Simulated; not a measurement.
# Ga_i (6-fold void) in GaN (P6_3mc), charge 0

Aim: the structure, spin and electronic states of Ga_i (6-fold void) in GaN (P6_3mc) with charge 0. The model is a cell of 72 host atoms with 1 Ga put in.

Method: plane-wave PAW DFT, r2SCAN and HSE06; relaxation and single points of a defect supercell.

Report form: the programs' logs are mostly left out.

**1. Starting point**

The cell holds 73 atoms: 37 Ga and 36 N. Its edges and angles: a = 9.549 Å, b = 9.549 Å, c = 10.367 Å, α = 90.0°, β = 90.0°, γ = 120.0°. It derives from GaN (space group P6_3mc). Nearest the centre at fractional (0.667, 0.667, 0.094): Ga73 at 0.00 Å, N60 at 2.08 Å, Ga62 at 2.08 Å, N68 at 2.08 Å, Ga70 at 2.08 Å, N36 at 2.08 Å, Ga38 at 2.08 Å, Ga41 at 2.45 Å.

Coordinates:

The host's dielectric constants go in as inputs: (5.84, 5.84, 6.02) for the electrons alone, (10.10, 10.10, 11.18) with the ions, computed on the host (DFPT, PBEsol).

The cell's shortest repeat is 9.5 Å.

Spin is on, and the cell's moment is fixed at 1 μB.

**2. Relaxing the atoms, r2SCAN**

Random displacements of about 0.05 Å break the site symmetry at the start, so that the relaxation can reach a distorted minimum if there is one. Forces are taken at one point at (¼, ¼, ¼). The electron count is odd, so at least one spin is unpaired; this run locks the moment at 1 μB.

q0_M1.relax/input.yaml

```yaml
crystal:
  lattice:
    - [3.18308641, 0.0, 0.0]
    - [-1.5915432, 2.75663369, 0.0]
    - [0.0, 0.0, 5.18358056]
  atoms:
    - { symbol: Ga, position: [0.666667, 0.333333, 0.499108] }
    - { symbol: Ga, position: [0.333333, 0.666667, 0.999108] }
    - { symbol: "N", position: [0.666667, 0.333333, 0.875892] }
    - { symbol: "N", position: [0.333333, 0.666667, 0.375892] }
  supercell: [3, 3, 2]
  defects:
    - { interstitial: { symbol: Ga, position: [0.666667, 0.666667, 0.09375] } }
basis:
  ecutwfc: 500
  xc_grid: 2
hamiltonian:
  xc: r2scan
kpoints:
  mp_grid: { grid: [1, 1, 1], shift: [0.25, 0.25, 0.25] }
magnetization:
  spin_polarized: true
  initial_magnetization: 1
  spin_locking: { lock_magnetization: hard }
scf:
  occupations: { method: fixed }
  max_iter: 60
output:
  forces: true
  charged_corrections:
    epsilon: [5.84, 5.84, 6.02]
    static_epsilon: [10.1, 10.1, 11.18]
    defect_position: [0.666667, 0.666667, 0.09375]
relax:
  f_tol: 0.02
  max_steps: 60
  random_displacement: { amplitude: 0.05, seed: 8971 }
checkpoint:
  write: "../q0_M1.relax.run"
  compress: false
  write_wavefunctions: true
  write_every: 100000
```

Started as:

```bash
> dft run input.yaml --threads 32 --pin off --max-ram 84787MiB --backend cuda --events-out ev --progress --plain --runs-dir out --max-vram 78GiB
```

Wall time 20 s (1 × NVIDIA GB200 with 32 threads of Arm Neoverse V2, shared host); peak memory 2.3 GiB.

The steps of the relaxation:

```
step  energy less that of the first step (eV)  largest force component (eV/Å)
   1                                   0.0000                          5.2097
   2                                  -3.4196                          2.0002
   3                                  -4.6601                          0.4176
   4                                  -4.7204                          0.9231
   5                                  -4.8339                          0.4678
   6                                  -5.0009                          0.7484
   7                                  -5.1376                          0.6561
   8                                  -5.2030                          0.9623
   9                                  -5.3498                          0.7295
  10                                  -5.4319                          0.2161
  11                                  -5.4079                          0.3703
  12                                  -5.4572                          0.0662
  13                                  -5.4378                          0.2763
  14                                  -5.4589                          0.0340
  15                                  -5.4586                          0.0734
  16                                  -5.4592                          0.0073
```

Relaxation steps 11, 13, 15 were tried and not accepted.

The atoms that moved most (Å, from the sites as typed, ahead of the random displacement, the mean shift of all atoms taken out):

```
atom      dx      dy      dz  length
 N36   0.086   0.054   0.847   0.853
Ga73  -0.600  -0.351   0.251   0.740
Ga38  -0.101  -0.073  -0.564   0.577
Ga41  -0.051   0.220   0.275   0.356
Ga33   0.150  -0.165   0.275   0.354
 N39   0.070  -0.092  -0.234   0.261
 N47  -0.051   0.094  -0.226   0.250
 N43  -0.006   0.127   0.201   0.238
```

The largest force component ends at 0.0073 eV/Å, within the tolerance of 0.02 eV/Å. The energy fell by 5.46 eV, counted from the randomly displaced start.

Neighbours of Ga73 at the end:

```
atom  distance (Å)
 N36         1.886
Ga38         2.193
 N60         2.411
Ga33         2.445
 N68         2.448
Ga41         2.448
Ga70         2.570
Ga62         2.582
```

**3. Single point**

The relaxed structure is kept and the sampling changed to a 2×2×2 shifted mesh. This run also reports how far each state near the gap is spread, and the spin density at the nuclei.

The sampling is now a 2×2×2 shifted mesh.

q0_M1.semi/input.yaml

```yaml
crystal:
  checkpoint: "../q0_M1.relax.run"
  host: checkpoint
basis:
  ecutwfc: 500
  xc_grid: 2
hamiltonian:
  xc: r2scan
kpoints:
  mp_grid: { grid: [2, 2, 2], shift: [0.5, 0.5, 0.5] }
magnetization:
  spin_polarized: true
  initial_magnetization: 1
  spin_locking: { lock_magnetization: hard }
scf:
  occupations: { method: fixed }
  max_iter: 60
output:
  forces: true
  charged_corrections:
    epsilon: [5.84, 5.84, 6.02]
    static_epsilon: [10.1, 10.1, 11.18]
    defect_position: [0.666667, 0.666667, 0.09375]
  eigenvalues: true
  eigenstates: { localisation: true }
  efg: {}
checkpoint:
  read: "../q0_M1.relax.run"
  write: "../q0_M1.semi.run"
  compress: false
  write_wavefunctions: false
  write_every: 100000
```

It took 8.9 s on 1 × NVIDIA GB200 with 32 threads; peak memory 2.4 GiB; 2.1 min of CPU time.

Under r2SCAN at a 2×2×2 shifted mesh the largest force component on this structure is 0.07 eV/Å.

States next to the filling edge at the first k-point, on the run's own zero (eigenstates.tsv). The participation number counts the atoms that a state is spread over, of 73; bands count from 0.

```
spin  band  energy (eV)  occupation  participation  largest share on  share
down   324        9.171        1.00           45.6               N47   0.04
down   325        9.208        1.00           42.4               N43   0.05
down   326        9.258        1.00           35.9               N36   0.08
down   327        9.417        1.00           47.5               N35   0.03
down   328        9.480        1.00           43.7               N48   0.04
down   329       11.227        1.00            8.8              Ga73   0.23
down   330       13.234        0.00           17.7              Ga73   0.16
down   331       13.775        0.00           41.0              Ga73   0.09
down   332       13.931        0.00           30.1              Ga73   0.13
down   333       14.473        0.00           58.5              Ga33   0.04
down   334       14.525        0.00           59.6              Ga73   0.03
  up   325        9.195        1.00           42.3               N43   0.05
  up   326        9.236        1.00           39.1               N36   0.06
  up   327        9.400        1.00           47.5               N11   0.03
  up   328        9.467        1.00           43.2               N48   0.04
  up   329       10.983        1.00            9.6              Ga73   0.20
  up   330       12.552        1.00           11.3              Ga73   0.21
  up   331       13.671        0.00           44.4              Ga73   0.08
  up   332       13.852        0.00           33.9              Ga73   0.12
  up   333       14.444        0.00           57.6              Ga33   0.04
  up   334       14.502        0.00           59.0               N12   0.03
  up   335       14.727        0.00           52.2              Ga41   0.04
```

Under r2SCAN at the first k-point of a 2×2×2 shifted mesh, the highest filled state is spin up, spread over 11 of 73 atoms, and the lowest empty one, 0.68 eV above it, is spin down, spread over 18 of 73 atoms.

The largest moments in the atoms' spheres: N68 0.06, N15 0.05, N60 0.05, Ga73 0.04, Ga38 0.04, N71 0.03 μB.

Contact couplings A = (2/3) μ0 ge μB gN μN ρs / (2S h), for each element's most abundant magnetic isotope:

```
atom  isotope  distance from the centre (Å)  contact spin density (e/Å³)  A (MHz)
Ga38     69Ga                          2.50                         6.19    986.1
Ga73     69Ga                          0.74                         3.04    485.3
Ga49     69Ga                          4.07                         1.63    259.4
Ga57     69Ga                          4.06                         1.59    253.9
 N68      14N                          2.15                         1.39     66.7
 N60      14N                          2.12                         1.25     60.0
 Ga9     69Ga                          4.01                        0.323     51.5
Ga13     69Ga                          5.28                        0.183     29.2
 N15      14N                          4.24                        0.555     26.6
Ga70     69Ga                          2.07                        0.166     26.5
```

**4. Geometry, HSE06**

A change of functional changes the forces, most of all where a carrier localises, so the structure is relaxed again under HSE06.

The sampling is now one point at (¼, ¼, ¼).

q0_M1.hrelax/input.yaml

```yaml
crystal:
  checkpoint: "../q0_M1.relax.run"
  host: checkpoint
basis:
  ecutwfc: 420
  xc_grid: 2
hamiltonian:
  xc: hse06
kpoints:
  mp_grid: { grid: [1, 1, 1], shift: [0.25, 0.25, 0.25] }
magnetization:
  spin_polarized: true
  initial_magnetization: 1
  spin_locking: { lock_magnetization: hard }
scf:
  occupations: { method: fixed }
  max_iter: 60
output:
  forces: true
  charged_corrections:
    epsilon: [5.84, 5.84, 6.02]
    static_epsilon: [10.1, 10.1, 11.18]
    defect_position: [0.666667, 0.666667, 0.09375]
relax:
  f_tol: 0.03
  max_steps: 40
  escape_saddle: false
checkpoint:
  write: "../q0_M1.hrelax.run"
  compress: false
  write_wavefunctions: true
  write_every: 100000
```

It took 28 s on 1 × NVIDIA GB200 with 32 threads; peak memory 2.9 GiB.

Relaxation path:

```
step  energy less that of the first step (eV)  largest force component (eV/Å)
   1                                   0.0000                          0.1696
   2                                  -0.0032                          0.0415
   3                                  -0.0039                          0.0211
```

The atoms that moved most (Å):

```
atom      dx      dy      dz  length
Ga38   0.002   0.001  -0.014   0.014
 N68  -0.007  -0.005  -0.003   0.009
 N60  -0.008  -0.003  -0.003   0.009
Ga33  -0.002  -0.002   0.007   0.007
Ga73  -0.006  -0.005   0.001   0.007
Ga41  -0.003  -0.001   0.006   0.007
Ga62   0.005   0.000  -0.005   0.007
Ga70   0.002   0.004  -0.005   0.006
```

The largest force component ends at 0.0211 eV/Å, within the tolerance of 0.03 eV/Å. The energy fell by 0.00 eV.

Neighbours of Ga73 at the end:

```
atom  distance (Å)
 N36         1.883
Ga38         2.200
 N60         2.408
 N68         2.446
Ga33         2.448
Ga41         2.453
Ga70         2.581
Ga62         2.593
```

**5. Single point on the relaxed structure**

This run also reports how far each state near the gap is spread, and the spin density at the nuclei.

q0_M1.hyb/input.yaml

```yaml
crystal:
  checkpoint: "../q0_M1.hrelax.run"
  host: checkpoint
basis:
  ecutwfc: 420
  xc_grid: 2
hamiltonian:
  xc: hse06
kpoints:
  mp_grid: { grid: [1, 1, 1], shift: [0.25, 0.25, 0.25] }
magnetization:
  spin_polarized: true
  initial_magnetization: 1
  spin_locking: { lock_magnetization: hard }
scf:
  occupations: { method: fixed }
  max_iter: 60
output:
  forces: true
  charged_corrections:
    epsilon: [5.84, 5.84, 6.02]
    static_epsilon: [10.1, 10.1, 11.18]
    defect_position: [0.666667, 0.666667, 0.09375]
  eigenvalues: true
  eigenstates: { localisation: true }
  efg: {}
checkpoint:
  read: "../q0_M1.hrelax.run"
  write: "../q0_M1.hyb.run"
  compress: false
  write_wavefunctions: false
  write_every: 100000
```

Wall time 17 s (1 × NVIDIA GB200 with 32 threads); peak memory 2.9 GiB; 3.1 min of CPU time.

Under HSE06 at one point at (¼, ¼, ¼), the highest filled state is spin up, spread over 11 of 73 atoms, and the lowest empty one, 1.14 eV above it, is spin down, spread over 17 of 73 atoms.

The largest moments in the atoms' spheres: N68 0.06, N15 0.05, N60 0.04, Ga73 0.04, N36 0.03, Ga38 0.03 μB.

Isotropic hyperfine couplings from the contact spin densities (Fermi contact term with core polarisation, no dipolar part), the largest:

```
atom  isotope  distance from the centre (Å)  contact spin density (e/Å³)  A (MHz)
Ga38     69Ga                          2.50                         4.89    779.5
Ga73     69Ga                          0.75                         3.61    576.1
Ga49     69Ga                          4.07                         1.94    309.2
Ga57     69Ga                          4.05                         1.42    226.7
 N68      14N                          2.15                         1.51     72.4
```

**6. Summary of results**

| Quantity | Value |
| --- | --- |
| charge | 0 |
| total moment | 1.00 μB, locked in the input |
| energy gained in the first finished relaxation of this state as set up | 5.46 eV, from the start as set up |
| largest displacement from the places given at the start (HSE06) | 0.87 Å, counted against the far atoms |
| neighbours of Ga73 (HSE06) | N 1.88, Ga 2.20, N 2.41, N 2.45, Ga 2.45, Ga 2.45 Å |
| highest filled state at the first k-point (r2SCAN, 2×2×2 shifted mesh) | spin up, spread over 11 of 73 atoms |
| lowest empty state at the first k-point (r2SCAN, 2×2×2 shifted mesh) | 0.68 eV above it, spin down, spread over 18 of 73 atoms |
| largest moment in an atom's sphere (r2SCAN, 2×2×2 shifted mesh) | 0.06 μB on N68, 2.2 Å from the centre |
| highest filled state at the first k-point (HSE06, one point at (¼, ¼, ¼)) | spin up, spread over 11 of 73 atoms |
| lowest empty state at the first k-point (HSE06, one point at (¼, ¼, ¼)) | 1.14 eV above it, spin down, spread over 17 of 73 atoms |
| largest moment in an atom's sphere (HSE06, one point at (¼, ¼, ¼)) | 0.06 μB on N68, 2.1 Å from the centre |
| largest contact hyperfine coupling (HSE06, one point at (¼, ¼, ¼)) | 779 MHz (69Ga, Ga38) |

What this shows: At charge 0 the cell relaxes by 5.46 eV from its start (a figure that depends in part on that start) in its first finished relaxation; after the last one (HSE06) atoms stand up to 0.87 Å from the places given at the start; at the first k-point (r2SCAN, 2×2×2 shifted mesh) the highest filled state is spread over 11 of 73 atoms and the lowest empty one lies 0.68 eV above it. The energy fell by 5.459 eV from the randomly displaced start; against the sites as typed, N36 ends farthest off, by 0.85 Å, once the mean shift is taken out. Ga73 ends 0.74 Å from where it was put, so the defect's name tells the start alone. Under r2SCAN at a 2×2×2 shifted mesh, the place-levels run that reads this state adds a band-filling term of -0.25 eV, which it does where it finds carriers beyond a band edge of the host. Under HSE06, from the first step to the last the energy fell by 0.004 eV, and the largest move was 0.014 Å (Ga38). What this leaves open (HSE06 results): one k-point off the zone centre stands for the whole zone.

[Logs are printed without paths, hosts, clocks, repeated set-up lines and the standing remarks that a program may print on its own settings, such as how far it seeks lower states.]

[Hosts, paths, dates, database ids (printed as entryN), source tags and the programs' standing remarks are cut or masked in the printed files.]

[A defect's name tells the site on which it was built; relaxed atoms can leave that site.]

[For some hosts the program warned that the k-mesh of the response run may be too coarse for force constants and the static dielectric constant; such warnings are not shown here.]
